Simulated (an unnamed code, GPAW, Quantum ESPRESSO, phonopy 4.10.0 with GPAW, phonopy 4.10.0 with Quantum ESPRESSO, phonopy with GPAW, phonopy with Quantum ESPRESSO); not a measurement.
**PbS (Galena): converging finite-displacement phonons**

Aim: how the phonons of PbS (Galena) from displaced cells move with one setting.

Main program and level: Quantum ESPRESSO 7.5; DFT LDA, plane waves, GBRV ultrasoft pseudopotentials (first level).

This is a report of a sequence of runs, with most program output left out.

The database entry behind the starting cell differs from later determinations by our own check (about 0.1 % short), so it need not match the best structure at ambient conditions.

**1. Starting point**

Symmetry: Fm-3m, No. 225, cubic system. The conventional cell has a = 5.931 Å, b = 5.931 Å, c = 5.931 Å, α = 90.00°, β = 90.00°, γ = 90.00°. Nearest to Pb lie 6 S at 2.97 Å. Nearest to S lie 6 Pb at 2.97 Å. Farther neighbours and most contacts between anions are not listed.

**2. A first look**

A cheap run with smearing and empty bands tells whether the crystal has a gap, which sets the smearing width and the k meshes later on.

This step: DFT LDA, scalar-relativistic, plane waves, PAW; PAW set soft_1 (unnamed code).

The input, input.yaml:

```yaml
crystal:
  lattice:
    - [-2.96575, 0.0, 2.96575]
    - [0.0, 2.96575, 2.96575]
    - [-2.96575, 2.96575, 0.0]
  atoms:
    - { symbol: Pb, position: [0.0, 0.0, 0.0] }
    - { symbol: S, position: [0.5, 0.5, 0.5] }
kpoints:
  mp_grid: { grid: [6, 6, 6] }
hamiltonian:
  xc: lda
  pseudopotentials: { kind: paw, paw: { folder: soft_1 }, xc_functional: pbe }
scf:
  occupations: { method: gaussian, width: 0.1 }
output:
  forces: true
  stress: true
  eigenvalues: true
```

Started as:

```
$ dft run input.yaml --threads 4 --pin off --max-ram 9216MiB --backend cpu --events-out ev --progress --plain --runs-dir out
```

It took 0.97 s on 4 threads of Arm Neoverse V1, shared host; peak memory 0.28 GiB; 1.6 s of CPU time.

Numbers from this step:

* pressure: -2.633 GPa
* volume per atom: 26.09 Å³
* gap on the k-mesh: 0.2394 eV

A gap of 0.24 eV on this mesh is too small to trust, so smearing is kept; the start stands at -2.6 GPa.

**3. Relaxing the cell, Quantum ESPRESSO LDA**

A level has its own equilibrium cell, which is sought here; levels that aren't relaxed below take the first one's cell. Plane waves with GBRV ultrasoft potentials: the basis doesn't move with the atoms and converges with the cutoff.

This step: DFT LDA, plane waves, GBRV ultrasoft pseudopotentials (Quantum ESPRESSO 7.5).

The input, relax.py:

```python
import os
import numpy as np
from ase.io import read, write
from ase.calculators.espresso import Espresso, EspressoProfile
from ase.constraints import FixSymmetry
from ase.optimize import BFGS
from ase.filters import FrechetCellFilter

def calculator(label):
    return Espresso(profile=EspressoProfile(command='mpirun -n 4 pw.x -nk 4', pseudo_dir=os.path.abspath('pseudo')), directory=label,
                    pseudopotentials={'Pb': 'Pb.upf', 'S': 'S.upf'}, kpts=(10, 10, 10),
                    input_data=dict(ecutwfc=54.0, ecutrho=324.0, occupations='smearing', smearing='fd', degauss=0.00735, conv_thr=1e-10,
                                    mixing_beta=0.7, electron_maxstep=200, tprnfor=True, tstress=True))

atoms = read('POSCAR')
atoms.set_constraint(FixSymmetry(atoms, symprec=1e-3))
atoms.calc = calculator('relax')
opt = BFGS(FrechetCellFilter(atoms), trajectory='relax.traj')
if not opt.run(fmax=0.002, steps=80):
    raise RuntimeError('relaxation not converged')
print('cell', atoms.cell.cellpar().round(4), 'volume per atom', round(atoms.get_volume() / len(atoms), 4))
```

The input, POSCAR:

```
Pb S 
 1.0000000000000000
    -2.9657499999999999    0.0000000000000000    2.9657499999999999
     0.0000000000000000    2.9657499999999999    2.9657499999999999
    -2.9657499999999999    2.9657499999999999    0.0000000000000000
 Pb  S  
   1   1
Direct
 -0.0000000000000000  0.0000000000000000 -0.0000000000000000
  0.5000000000000000  0.5000000000000000  0.5000000000000000
```

Started as:

```
$ python relax.py
```

Step by step:

```
step  energy less that of the first step (eV)  volume (Å³)
   1                                   0.0000        52.17
   2                                  -0.0076        51.68
   3                                  -0.0206        49.70
   4                                  -0.0207        49.81
```

```
conventional cell, symmetrised  before  after  change
                         a (Å)   5.931  5.840  -1.5 %
                         b (Å)   5.931  5.840  -1.5 %
                         c (Å)   5.931  5.840  -1.5 %
              volume (Å³/atom)   26.09  24.90  -4.5 %
```

Final coordinates:

```
CELL_PARAMETERS angstrom
-2.92025 0.00000 2.92025
0.00000 2.92025 2.92025
-2.92025 2.92025 0.00000
ATOMIC_POSITIONS crystal
Pb 0.00000 0.00000 0.00000
S 0.50000 0.50000 0.50000
```

Numbers from this step:

```
volume per atom : 24.90 Å³
```

The cutoff is raised for this step, since the stress converges more slowly than the forces and a low one would shrink the cell.

**4. Forces on displaced atoms, Quantum ESPRESSO LDA (own cell)**

At the zone centre all cells move alike, so single atoms of the unit cell are moved, by 0.02 Å along the few directions that symmetry leaves unlike. A plane-wave run of another program serves as the yardstick of the series.

The input, forces.py:

```python
import os
import numpy as np
from ase.io import read, write
from ase.calculators.espresso import Espresso, EspressoProfile
from glob import glob

def calculator(label):
    return Espresso(profile=EspressoProfile(command='mpirun -n 4 pw.x -nk 4', pseudo_dir=os.path.abspath('pseudo')), directory=label,
                    pseudopotentials={'Pb': 'Pb.upf', 'S': 'S.upf'}, kpts=(10, 10, 10),
                    input_data=dict(ecutwfc=40.0, ecutrho=240.0, occupations='smearing', smearing='fd', degauss=0.00735, conv_thr=1e-10,
                                    mixing_beta=0.7, electron_maxstep=200, tprnfor=True, tstress=False))

forces = []
for name in sorted(glob('POSCAR-*')):
    atoms = read(name, format='vasp')
    atoms.calc = calculator(name.replace('POSCAR', 'disp'))
    forces.append(atoms.get_forces())
    print(name, 'energy', round(atoms.get_potential_energy(), 6), 'eV  largest force', round(float(abs(forces[-1]).max()), 5), 'eV/A', flush=True)
np.save('forces.npy', np.array(forces))
```

The input, POSCAR:

```
Pb S 
 1.0000000000000000
    -2.9202496000000013    0.0000000000000000    2.9202496000000013
     0.0000000000000000    2.9202496000000004    2.9202496000000004
    -2.9202496000000013    2.9202496000000009    0.0000000000000000
 Pb  S  
   1   1
Direct
 -0.0000000000000000  0.0000000000000000 -0.0000000000000000
  0.5000000000000000  0.5000000000000001  0.5000000000000000
```

The input, displace.py:

```python
import phonopy
from phonopy.interface.calculator import read_crystal_structure, write_supercells_with_displacements

cell, info = read_crystal_structure('POSCAR', interface_mode='vasp')
ph = phonopy.Phonopy(cell, supercell_matrix=[1, 1, 1], primitive_matrix='P')
ph.generate_displacements(distance=0.02)
write_supercells_with_displacements('vasp', ph.supercell, ph.supercells_with_displacements)
ph.save('phonopy_disp.yaml')
print(len(ph.supercells_with_displacements), 'displaced supercells of', len(ph.supercell), 'atoms')
```

Started as:

```
$ python displace.py
$ python forces.py
```

The largest force components lie between 0.0087 and 0.0092 eV/Å. The forces are taken at 40 Ry, well under the cutoff of the relaxation, so they carry a larger basis error.

**5. Force constants by phonopy, Quantum ESPRESSO LDA (own cell)**

Forces over shifts give the constants, symmetry fills in the rest, and the drift of the forces is removed so that the acoustic modes vanish at Γ.

The input, phonons.py:

```python
import numpy as np
import phonopy

ph = phonopy.load('phonopy_disp.yaml', produce_fc=False, is_nac=False)
f = np.load('forces.npy')
ph.forces = f - f.mean(axis=1, keepdims=True)
ph.produce_force_constants()
ph.symmetrize_force_constants()
ph.run_qpoints([[0, 0, 0]])
print('THz', np.round(ph.qpoints.frequencies[0], 3))
ph.set_irreps([0, 0, 0], degeneracy_tolerance=0.05)
ph.show_irreps()
```

Started as:

```
$ python phonons.py
```

Worked out from the results:

| Item | Value |
| --- | --- |
| highest optical zone-centre mode (no LO-TO term) | 78.61 cm⁻¹ |
| lowest optical zone-centre mode | 78.61 cm⁻¹ |

No LO-TO term; unit eigenvectors of the mass-weighted matrix. Modes at Γ, with each element's share of the kinetic energy:

```
mode  frequency (cm⁻¹)  symmetry  Pb %  S %
   1               0.0       T1u    87   13
   2               0.0       T1u    87   13
   3               0.0       T1u    87   13
   4              78.6       T1u    13   87
   5              78.6       T1u    13   87
   6              78.6       T1u    13   87
```

Displacements in mode 6 (78.6 cm⁻¹), the largest set to 1:
```
Pb1  0.00  0.00 -0.15
S2   0.00  0.00  1.00
```

The lowest optical mode at Γ lies at 79 cm⁻¹.

**6. Forces on displaced atoms, shift 0.02 Å**

A small shift can drown in the noise of the forces and a large one picks up anharmonic terms, so the shift is scanned. Plane waves don't move with the atoms and converge with the cutoff; the PAW setups add fixed atomic parts.

This step: DFT LDA, scalar-relativistic, plane waves, GPAW PAW setups (GPAW 26.7.0).

The input, forces.py:

```python
import os
import numpy as np
from ase.io import read, write
from gpaw import GPAW, PW, FermiDirac
from glob import glob
from ase.parallel import parprint, world

def calculator(label):
    return GPAW(mode=PW(500), xc='LDA', kpts={'size': (10, 10, 10), 'gamma': True}, occupations=FermiDirac(0.1),
                convergence={'forces': 1e-4, 'density': 1e-7}, maxiter=200, txt=label + '.txt')

forces = []
for name in sorted(glob('POSCAR-*')):
    atoms = read(name, format='vasp')
    atoms.calc = calculator(name.replace('POSCAR', 'disp'))
    forces.append(atoms.get_forces())
    parprint(name, 'energy', round(atoms.get_potential_energy(), 6), 'eV  largest force', round(float(abs(forces[-1]).max()), 5), 'eV/A', flush=True)
if world.rank == 0:
    np.save('forces.npy', np.array(forces))
```

POSCAR is that of step 4.

displace.py is that of step 4.

Started as:

```
$ python displace.py
$ mpirun -n 4 gpaw python forces.py
```

The largest force component is 0.0080 eV/Å.

**7. Force constants by phonopy, shift 0.02 Å**

phonons.py is that of step 5.

Started as:

```
$ python phonons.py
```

The highest optical mode goes from 79 cm⁻¹ in the first run to 74 cm⁻¹ in the same cell.

**8. Side by side: Quantum ESPRESSO LDA GBRV ultrasoft 40 (own cell) and GPAW LDA 500, shift 0.02 A**

Both runs label their modes, so like is set beside like.

Numbers from this step:

| Quantity | Value |
| --- | --- |
| root-mean-square difference | 4.3 cm⁻¹ |
| largest difference | 4.3 cm⁻¹ |

Optical modes, paired by symmetry label. Frequencies side by side, by row:

```
q (reciprocal lattice)  mode  Quantum ESPRESSO LDA GBRV ultrasoft 40 (own cell) (cm⁻¹)  GPAW LDA 500, shift 0.02 A (cm⁻¹)
                 0 0 0     4                                                     78.61                              74.31
                 0 0 0     5                                                     78.61                              74.31
                 0 0 0     6                                                     78.61                              74.31
```

The largest difference on the solved modes is 4.3 cm⁻¹, 5.5 % of the first level's highest frequency, on a mode that goes from 79 to 74 cm⁻¹.

**9. Forces on displaced atoms, shift 0.001 Å**

forces.py is that of step 6.

POSCAR is that of step 6.

displace.py: that of step 6 with these lines changed.

```diff
@@ -5,3 +5,3 @@
 ph = phonopy.Phonopy(cell, supercell_matrix=[1, 1, 1], primitive_matrix='P')
-ph.generate_displacements(distance=0.02)
+ph.generate_displacements(distance=0.001)
 write_supercells_with_displacements('vasp', ph.supercell, ph.supercells_with_displacements)
```

Started as:

```
$ python displace.py
$ mpirun -n 4 gpaw python forces.py
```

The largest force component is 3.9e-4 eV/Å; forces this small want a tight SCF.

**10. From forces to phonons, shift 0.001 Å**

phonons.py is that of step 7.

Started as:

```
$ python phonons.py
```

The highest optical mode goes from 79 cm⁻¹ in the first run to 74 cm⁻¹ in the same cell.

**11. Side by side: Quantum ESPRESSO LDA GBRV ultrasoft 40 (own cell) and GPAW LDA 500, shift 0.001 A**

Worked out from the results:

| Property | Result |
| --- | --- |
| root-mean-square difference | 4.68 cm⁻¹ |
| largest difference | 4.68 cm⁻¹ |

Optical modes, paired by symmetry label. Frequencies side by side, by row:

```
q (reciprocal lattice)  mode  Quantum ESPRESSO LDA GBRV ultrasoft 40 (own cell) (cm⁻¹)  GPAW LDA 500, shift 0.001 A (cm⁻¹)
                 0 0 0     4                                                     78.61                               73.93
                 0 0 0     5                                                     78.61                               73.93
                 0 0 0     6                                                     78.61                               73.93
```

The largest difference on the solved modes is 4.7 cm⁻¹, 6.0 % of the first level's highest frequency, on a mode that goes from 79 to 74 cm⁻¹.

**12. Forces on displaced atoms, shift 0.005 Å**

forces.py is that of step 9.

POSCAR is that of step 9.

displace.py: that of step 9 with these lines changed.

```diff
@@ -5,3 +5,3 @@
 ph = phonopy.Phonopy(cell, supercell_matrix=[1, 1, 1], primitive_matrix='P')
-ph.generate_displacements(distance=0.001)
+ph.generate_displacements(distance=0.005)
 write_supercells_with_displacements('vasp', ph.supercell, ph.supercells_with_displacements)
```

Started as:

```
$ python displace.py
$ mpirun -n 4 gpaw python forces.py
```

The largest force component is 0.0020 eV/Å; forces this small want a tight SCF.

**13. From forces to phonons, shift 0.005 Å**

phonons.py is that of step 10.

Started as:

```
$ python phonons.py
```

The highest optical mode goes from 79 cm⁻¹ in the first run to 74 cm⁻¹ in the same cell.

**14. The two compared: Quantum ESPRESSO LDA GBRV ultrasoft 40 (own cell) and GPAW LDA 500, shift 0.005 A**

Numbers from this step:

- root-mean-square difference: 4.66 cm⁻¹
- largest difference: 4.66 cm⁻¹

Optical modes, paired by symmetry label. Frequencies side by side, by row:

```
q (reciprocal lattice)  mode  Quantum ESPRESSO LDA GBRV ultrasoft 40 (own cell) (cm⁻¹)  GPAW LDA 500, shift 0.005 A (cm⁻¹)
                 0 0 0     4                                                     78.61                               73.95
                 0 0 0     5                                                     78.61                               73.95
                 0 0 0     6                                                     78.61                               73.95
```

The largest difference on the solved modes is 4.7 cm⁻¹, 5.9 % of the first level's highest frequency, on a mode that goes from 79 to 74 cm⁻¹.

**15. Displaced cells, shift 0.05 Å**

forces.py is that of step 12.

POSCAR is that of step 12.

displace.py: that of step 12 with these lines changed.

```diff
@@ -5,3 +5,3 @@
 ph = phonopy.Phonopy(cell, supercell_matrix=[1, 1, 1], primitive_matrix='P')
-ph.generate_displacements(distance=0.005)
+ph.generate_displacements(distance=0.05)
 write_supercells_with_displacements('vasp', ph.supercell, ph.supercells_with_displacements)
```

Started as:

```
$ python displace.py
$ mpirun -n 4 gpaw python forces.py
```

The largest force component is 0.021 eV/Å.

**16. From forces to phonons, shift 0.05 Å**

phonons.py is that of step 13.

Started as:

```
$ python phonons.py
```

The highest optical mode goes from 78.6 cm⁻¹ in the first run to 76.3 cm⁻¹ in the same cell.

**17. Side by side: Quantum ESPRESSO LDA GBRV ultrasoft 40 (own cell) and GPAW LDA 500, shift 0.05 A**

Modes are paired by rank here, not by symmetry.

Worked out from the results:

```
root-mean-square difference : 2.34 cm⁻¹
largest difference          : 2.34 cm⁻¹
```

Mode numbers are those of the first run; the acoustic modes at Γ are left out. Frequencies side by side, by row:

```
q (reciprocal lattice)  mode  Quantum ESPRESSO LDA GBRV ultrasoft 40 (own cell) (cm⁻¹)  GPAW LDA 500, shift 0.05 A (cm⁻¹)
                 0 0 0     4                                                     78.61                              76.27
                 0 0 0     5                                                     78.61                              76.27
                 0 0 0     6                                                     78.61                              76.27
```

The largest difference on the solved modes is 2.3 cm⁻¹, 3.0 % of the first level's highest frequency.

**18. Displaced cells, shift 0.1 Å**

forces.py is that of step 15.

POSCAR is that of step 15.

displace.py: that of step 15 with these lines changed.

```diff
@@ -5,3 +5,3 @@
 ph = phonopy.Phonopy(cell, supercell_matrix=[1, 1, 1], primitive_matrix='P')
-ph.generate_displacements(distance=0.05)
+ph.generate_displacements(distance=0.1)
 write_supercells_with_displacements('vasp', ph.supercell, ph.supercells_with_displacements)
```

Started as:

```
$ python displace.py
$ mpirun -n 4 gpaw python forces.py
```

The largest force component is 0.049 eV/Å.

**19. From forces to phonons, shift 0.1 Å**

phonons.py is that of step 16.

Started as:

```
$ python phonons.py
```

The highest optical mode goes from 79 cm⁻¹ in the first run to 82 cm⁻¹ in the same cell.

**20. The two compared: Quantum ESPRESSO LDA GBRV ultrasoft 40 (own cell) and GPAW LDA 500, shift 0.1 A**

Worked out from the results:

* root-mean-square difference: 3.78 cm⁻¹
* largest difference: 3.78 cm⁻¹

Optical modes, paired by symmetry label. Frequencies side by side, by row:

```
q (reciprocal lattice)  mode  Quantum ESPRESSO LDA GBRV ultrasoft 40 (own cell) (cm⁻¹)  GPAW LDA 500, shift 0.1 A (cm⁻¹)
                 0 0 0     4                                                     78.61                             82.39
                 0 0 0     5                                                     78.61                             82.39
                 0 0 0     6                                                     78.61                             82.39
```

The largest difference on the solved modes is 3.8 cm⁻¹, 4.8 % of the first level's highest frequency, on a mode that goes from 79 to 82 cm⁻¹.

(Part 1 of 2 ends here.)

[Host names and launcher messages were left out of these logs when they were recorded.]

[Logs are printed without paths, hosts, clocks, repeated set-up lines and the standing remarks that a program may print on its own settings, such as how far it seeks lower states.]

[Hosts, paths, dates, database ids (printed as entryN), source tags and the programs' standing remarks are cut or masked in the printed files.]
